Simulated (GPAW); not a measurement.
## Cu3N: optical spectrum from first principles

Wanted: where Cu3N starts to absorb, how strongly, and its refractive index. The cell comes from an older database entry, whose edges can differ from later determinations, mostly by under a per cent.

Calculated with GPAW 26.7.0; DFT, LDA, plane-wave PAW (GPAW data sets), scalar-relativistic, RPA, optical limit.

The database entry behind the starting cell differs from later determinations by our own check (0.1 to 0.3 % short, probably kX units), so it need not match the best structure at ambient conditions.

### Step 1. Set-up

The structure is cubic, space group Pm-3m (No. 221). The conventional cell has a = 3.807 Å, b = 3.807 Å, c = 3.807 Å, α = 90.00°, β = 90.00°, γ = 90.00°. Cu has 2 N at 1.90 Å nearest. Nearest to N lie 6 Cu at 1.90 Å. Farther neighbours and most contacts between anions are not listed.

As a file:

```cif
data_structure
_symmetry_space_group_name_H-M 'P 1'
_symmetry_Int_Tables_number 1
_cell_length_a 3.8070
_cell_length_b 3.8070
_cell_length_c 3.8070
_cell_angle_alpha 90.000
_cell_angle_beta 90.000
_cell_angle_gamma 90.000
_cell_volume 55.18
loop_
_atom_site_label
_atom_site_type_symbol
_atom_site_fract_x
_atom_site_fract_y
_atom_site_fract_z
_atom_site_occupancy
Cu1 Cu 0.00000 0.00000 0.50000 1
Cu2 Cu 0.00000 0.50000 0.00000 1
Cu3 Cu 0.50000 0.00000 0.00000 1
N4 N 0.00000 0.00000 0.00000 1
```

### Step 2. Bands for the response

The response needs many more empty bands than the density does.

This step: DFT, LDA, plane-wave PAW (GPAW data sets), scalar-relativistic, bands at fixed density (GPAW 26.7.0).

nscf.py reads:

```python
from ase.dft.bandgap import bandgap
from gpaw import GPAW, FermiDirac

calc = GPAW('gs.gpw').fixed_density(kpts={'size': (8, 8, 8), 'gamma': True}, nbands=41, convergence={'bands': 35},
                                    occupations=FermiDirac(0.001), txt='nscf.txt')
print('gap (eV)', bandgap(calc, output=None)[0])
print('direct gap (eV)', bandgap(calc, direct=True, output=None)[0])
calc.write('full.gpw', mode='all')
```

The run is started by

```
$ OMP_NUM_THREADS=1 python nscf.py
```

Numbers of over 12 decimals in the logs are rounded to 6 here.

Log:

```text
Diagonalizing LCAO Hamiltonian
Converting LCAO to pw mode
convergence criteria:
- Maximum integral of absolute [eigenst]ate change: 4e-08 eV^2 / valence electron
maximum number of iterations: 150

SCF iterations
|iter     |      energy | eigst |  dens |
|iter:   1||             | +2.50 |       |
|iter:   2||             | +1.44 |       |
|iter:   3||             | +0.50 |       |
|iter:   4||             | -0.41 |       |
|iter:   5||             | -1.27 |       |
|iter:   6||             | -2.20 |       |
|iter:   7||             | -2.97 |       |
|iter:   8||             | -3.84 |       |
|iter:   9||             | -4.59 |       |
|iter:  10||             | -5.45 |       |
|iter:  11||             | -6.20 |       |
|iter:  12||             | -6.99 |       |
|iter:  13||             | -7.51c|       |
SCF steps: 13
  __  _  _
 | _ |_)|_||  |
 |__||  | ||/\| - 26.7.0

Versions:
  Python: 3.12.14
  ASE:    3.29.0
  Numpy:  2.5.5
  Scipy:  1.18.1
  Libxc:  7.0.0

Input parameters:
  mode=PW(ecut=400.0),
  convergence={'bands': 35},
  gpts=array([18, 18, 18]),
  kpts=MonkhorstPack(size=(8, 8, 8), gamma=True),
  maxiter=150,
  nbands=41,
  occupations=Occupations(name='fermi-dirac', width=0.001, fixmagmom=False),
  parallel={},
  xc=XC(name='LDA')

--- standard output ---
gap (eV) 0.162534
direct gap (eV) 0.687869
```

The job ended after 21 s (1 thread of Intel Xeon 6975P-C (Granite Rapids), shared host; peak memory 0.17 GiB).

This step gave:

- gap on the k-mesh: 0.1625 eV
- direct gap on the mesh: 0.6879 eV

### Step 3. Dielectric function, RPA

Transitions between filled and empty bands, summed over the zone, give the optical response, so mesh, band count and broadening shape it.

The induced potential is part of this response.

This step: DFT, LDA, plane-wave PAW (GPAW data sets), scalar-relativistic, RPA, optical limit (GPAW 26.7.0).

df.py reads:

```python
from gpaw.response.df import DielectricFunction

df = DielectricFunction('full.gpw', frequencies={'type': 'nonlinear', 'domega0': 0.03, 'omega2': 8},
                        ecut=50,
                        eta=0.15,
                        nbands=35,
                        txt='df.txt')
for direction in ['x']:
    df.get_dielectric_function(xc='RPA', direction=direction, filename=f'df_{direction}.csv')
```

The run is started by

```
$ OMP_NUM_THREADS=1 python df.py
```

Log:

```text
Using integrator: PointIntegrator
NonLinearFrequencyDescriptor(from 0.000 to 39.119 eV, 432 points)
Nonperiodic BCs:  [False False False]
Using integrator: PointIntegrator
NonLinearFrequencyDescriptor(from 0.000 to 39.119 eV, 432 points)
Nonperiodic BCs:  [False False False]

Calculating chi0 body with:
    Ground state adapter containing:
    Number of spins: 1
    Number of kpoints: 512
    Number of irreducible kpoints: 35
    Number of completely occupied states: 19
    Number of partially occupied states: 19

    Linear response parametrization:
    q_c: [0.0, 0.0, 0.0]
    Number of frequency points: 432
    Planewave cutoff: 50.0
    Number of bands: 35
    Number of planewaves: 33
    Broadening (eta): 0.15

Integrating chi0 body.

Symmetries of q_c:
    Direct symmetries (Uq -> q): 48
    Indirect symmetries (TUq -> q): 0
In total 48 allowed symmetries.

35 groups of equivalent kpoints. 93.1640625% reduction.

Integral kind: spectral function

Calculating chi0 optical extensions with:
    Ground state adapter containing:
    Number of spins: 1
    Number of kpoints: 512
    Number of irreducible kpoints: 35
    Number of completely occupied states: 19
    Number of partially occupied states: 19

    Linear response parametrization:
    Number of frequency points: 432
    Planewave cutoff: 50.0
    Number of bands: 35
    Number of planewaves: 33
    Broadening (eta): 0.15
Integrating chi0 head and wings.

Symmetries of q_c:
    Direct symmetries (Uq -> q): 48
    Indirect symmetries (TUq -> q): 0
In total 48 allowed symmetries.

35 groups of equivalent kpoints. 93.1640625% reduction.

Integral kind: spectral function wings
```

Elapsed: 4.8 s, on 1 thread; peak memory 0.23 GiB.

Numbers from this step:

| Property | Result |
| --- | --- |
| electronic dielectric constant ε∞, mean over x, y and z (by symmetry where fewer were run) | 16.84 |

Some rows of df_x.csv (energy; Re and Im without local fields; Re and Im with them):

```text
0.000000, 17.782650, -0.000000, 16.839455, -0.000000
0.460735, 19.881753, 2.259783, 18.819921, 2.133833
0.943989, 17.947317, 7.396608, 16.879257, 6.941938
1.451455, 2.960019, 17.055254, 2.940351, 16.316158
1.984998, 7.418876, 6.238398, 6.876827, 5.773874
2.546682, 4.933389, 12.188221, 5.126846, 11.252021
3.138794, 5.344810, 7.865885, 5.174672, 7.332390
3.763875, -0.594364, 9.863335, -0.183773, 9.675347
4.424758, 1.035808, 4.308093, 1.056661, 4.083887
5.124608, 1.067294, 4.845968, 1.146662, 4.682343
5.866977, 1.045897, 4.785086, 1.224631, 4.633936
6.655862, 0.373419, 3.922352, 0.301540, 3.876613
7.495775, -0.018684, 3.265716, -0.063860, 3.150262
8.391833, 0.351831, 3.342658, 0.264071, 3.174421
9.349861, -0.419387, 3.036718, -0.321614, 2.744760
10.376517, -0.839482, 2.542078, -0.770516, 2.370101
11.479449, -0.314384, 1.473823, -0.354611, 1.320291
12.667487, -0.353641, 1.644876, -0.114176, 1.390482
13.950874, -0.302137, 1.034284, -0.173054, 0.881052
15.341572, -0.130267, 0.770439, 0.048651, 0.681478
16.853625, 0.159435, 0.454078, 0.254140, 0.433924
18.503643, 0.340133, 0.553310, 0.448441, 0.502793
```

Sum at mesh points, not converged in k; values under the direct gap are tails of Lorentzian lines. The Im ε, E ∥ x by photon energy; read off at these points:

```tsv
photon energy (eV)	Im ε, E ∥ x
0.00	0
0.50	2.62
0.78	8.99
1.00	7.57
1.31	21.0
1.50	14.3
2.00	5.95
2.50	10.5
2.59	11.4
3.00	5.63
3.50	9.03
3.68	10.2
4.00	6.14
4.50	4.27
5.00	4.56
5.50	4.15
6.00	4.63
6.50	4.02
7.00	3.87
7.50	3.14
8.00	2.80
8.50	3.21
9.00	3.08
9.50	2.75
10.00	2.38
10.50	2.11
11.00	1.50
11.50	1.31
12.00	1.28
12.50	1.43
13.00	1.20
13.50	0.999
14.00	0.862
14.50	0.806
15.00	0.761
15.50	0.673
16.00	0.621
16.50	0.447
17.00	0.422
17.50	0.472
18.00	0.478
18.50	0.503
```

The reflectivity at normal incidence, E ∥ x has structure finer than the step of the table below, so its rows give means over 1 eV, whole bins alone (the curve runs from 0 to 18.7 eV). Peaks (eV: height): 1.3: 49.6, 2.6: 40.1, 3.8: 42.5, 6.3: 28.5, 10.9: 32.8, 13.1: 26.0.

Sum at mesh points, not converged in k. Table of reflectivity at normal incidence, E ∥ x by photon energy; means over each step:

```tsv
photon energy (eV)	reflectivity at normal incidence, E ∥ x (%)
1	43.6
2	32.9
3	32.3
4	34.6
5	25.2
6	25.6
7	26.2
8	22.7
9	24.5
10	27.6
11	30.0
12	20.0
13	22.7
14	20.3
15	16.8
16	15.5
17	8.71
18	5.65
```

Sum at mesh points, not converged in k; values under the direct gap are tails of Lorentzian lines. Im ε, E ∥ x against photon energy; read off at these points:

```tsv
photon energy (eV)	without local fields	with local fields
0.00	0	0
0.50	2.78	2.62
0.78	9.48	8.99
1.00	8.11	7.57
1.31	22.2	21.0
1.50	14.9	14.3
2.00	6.44	5.95
2.50	11.5	10.5
2.59	12.2	11.4
3.00	6.00	5.63
3.50	9.73	9.03
3.68	10.6	10.2
4.00	6.28	6.14
4.50	4.51	4.27
5.00	4.75	4.56
5.50	4.32	4.15
6.00	4.68	4.63
6.50	4.03	4.02
7.00	3.99	3.87
7.50	3.26	3.14
8.00	2.95	2.80
8.50	3.36	3.21
9.00	3.49	3.08
9.50	3.00	2.75
10.00	2.56	2.38
10.50	2.28	2.11
11.00	1.60	1.50
11.50	1.47	1.31
12.00	1.60	1.28
12.50	1.76	1.43
13.00	1.30	1.20
13.50	1.18	0.999
14.00	1.03	0.862
14.50	0.942	0.806
15.00	0.863	0.761
15.50	0.788	0.673
16.00	0.598	0.621
16.50	0.467	0.447
17.00	0.458	0.422
17.50	0.523	0.472
18.00	0.520	0.478
18.50	0.553	0.503
```

The loss function −Im 1/ε at q → 0, E ∥ x has structure finer than the step of the table below, so its rows give means over 0.5 eV, whole bins alone (the curve runs from 0 to 18.7 eV). Peaks (eV: height): 16.34: 2.04.

Sum at mesh points, not converged in k; values under the direct gap are tails of Lorentzian lines. The loss function −Im 1/ε at q → 0, E ∥ x by energy loss; means over each step:

```tsv
energy loss (eV)	loss function −Im 1/ε at q → 0, E ∥ x
0.5	0.00878
1.0	0.0232
1.5	0.0737
2.0	0.0823
2.5	0.0811
3.0	0.116
3.5	0.0962
4.0	0.159
4.5	0.214
5.0	0.202
5.5	0.222
6.0	0.205
6.5	0.242
7.0	0.266
7.5	0.315
8.0	0.338
8.5	0.327
9.0	0.339
9.5	0.359
10.0	0.397
10.5	0.413
11.0	0.547
11.5	0.732
12.0	0.801
12.5	0.711
13.0	0.780
13.5	0.971
14.0	1.10
14.5	1.25
15.0	1.33
15.5	1.43
16.0	1.62
16.5	1.88
17.0	1.55
17.5	1.26
18.0	1.12
```

From ε follow the optical constants at some laser and lamp lines:

```tsv
wavelength (nm)	n	k	R (%)	1/α
1550	4.17	1.045	40.1	118 nm
1064	4.73	1.615	46.6	52 nm
800	2.60	2.345	43.6	27 nm
633	2.73	1.023	27.0	49 nm
450	2.08	1.839	35.3	19 nm
365	2.58	1.563	32.4	19 nm
248	1.71	1.332	25.0	15 nm
```

Below the direct gap, k and the depth come from the tails of the Lorentzian lines, not from transitions.

Rows near the edge hang on the gap, which this functional as a rule makes too small, and phonon-assisted absorption is left out.

### Step 4. Outcome

```json
{
 "electronic dielectric constant ε∞, mean over x, y and z (by symmetry where fewer were run) (RPA)": "16.8"
}
```

At this level (LDA, RPA) Cu3N has ε∞ = 16.8 and n = 4.17 at 1550 nm. On the mesh the gap is 0.16 eV and the least direct gap 0.69 eV, so on this mesh the band edges lie at different points. Local fields change the static value along x from 17.78 to 16.84 (-5 %). Excitons and phonon-assisted transitions are missing; LDA gaps are as a rule too small, which pulls the onset down and ε∞ up. The curves end at 19 eV, about where the summed bands run out. The gap is small and seen on the mesh alone; bands may touch between the points, and no carriers' term was added. In this version of GPAW the matrix elements of the optical limit are incomplete, which can lower ε − 1 by up to a tenth where first-row anions or d states rule, and shift it by more in d metals. The sum runs over mesh points 0.21 Å⁻¹ apart with no interpolation, so peaks are partly noise of the mesh; over so small a direct gap single mesh points weigh heavily, so ε∞, n and their changes from run to run can be far off.

[Machine, clock and banner lines and Python warnings are left out of the logs.]

[Logs are printed without paths, hosts, clocks, repeated set-up lines and the standing remarks that a program may print on its own settings, such as how far it seeks lower states.]

[Hosts, paths, dates, database ids (printed as entryN), source tags and the programs' standing remarks are cut or masked in the printed files.]
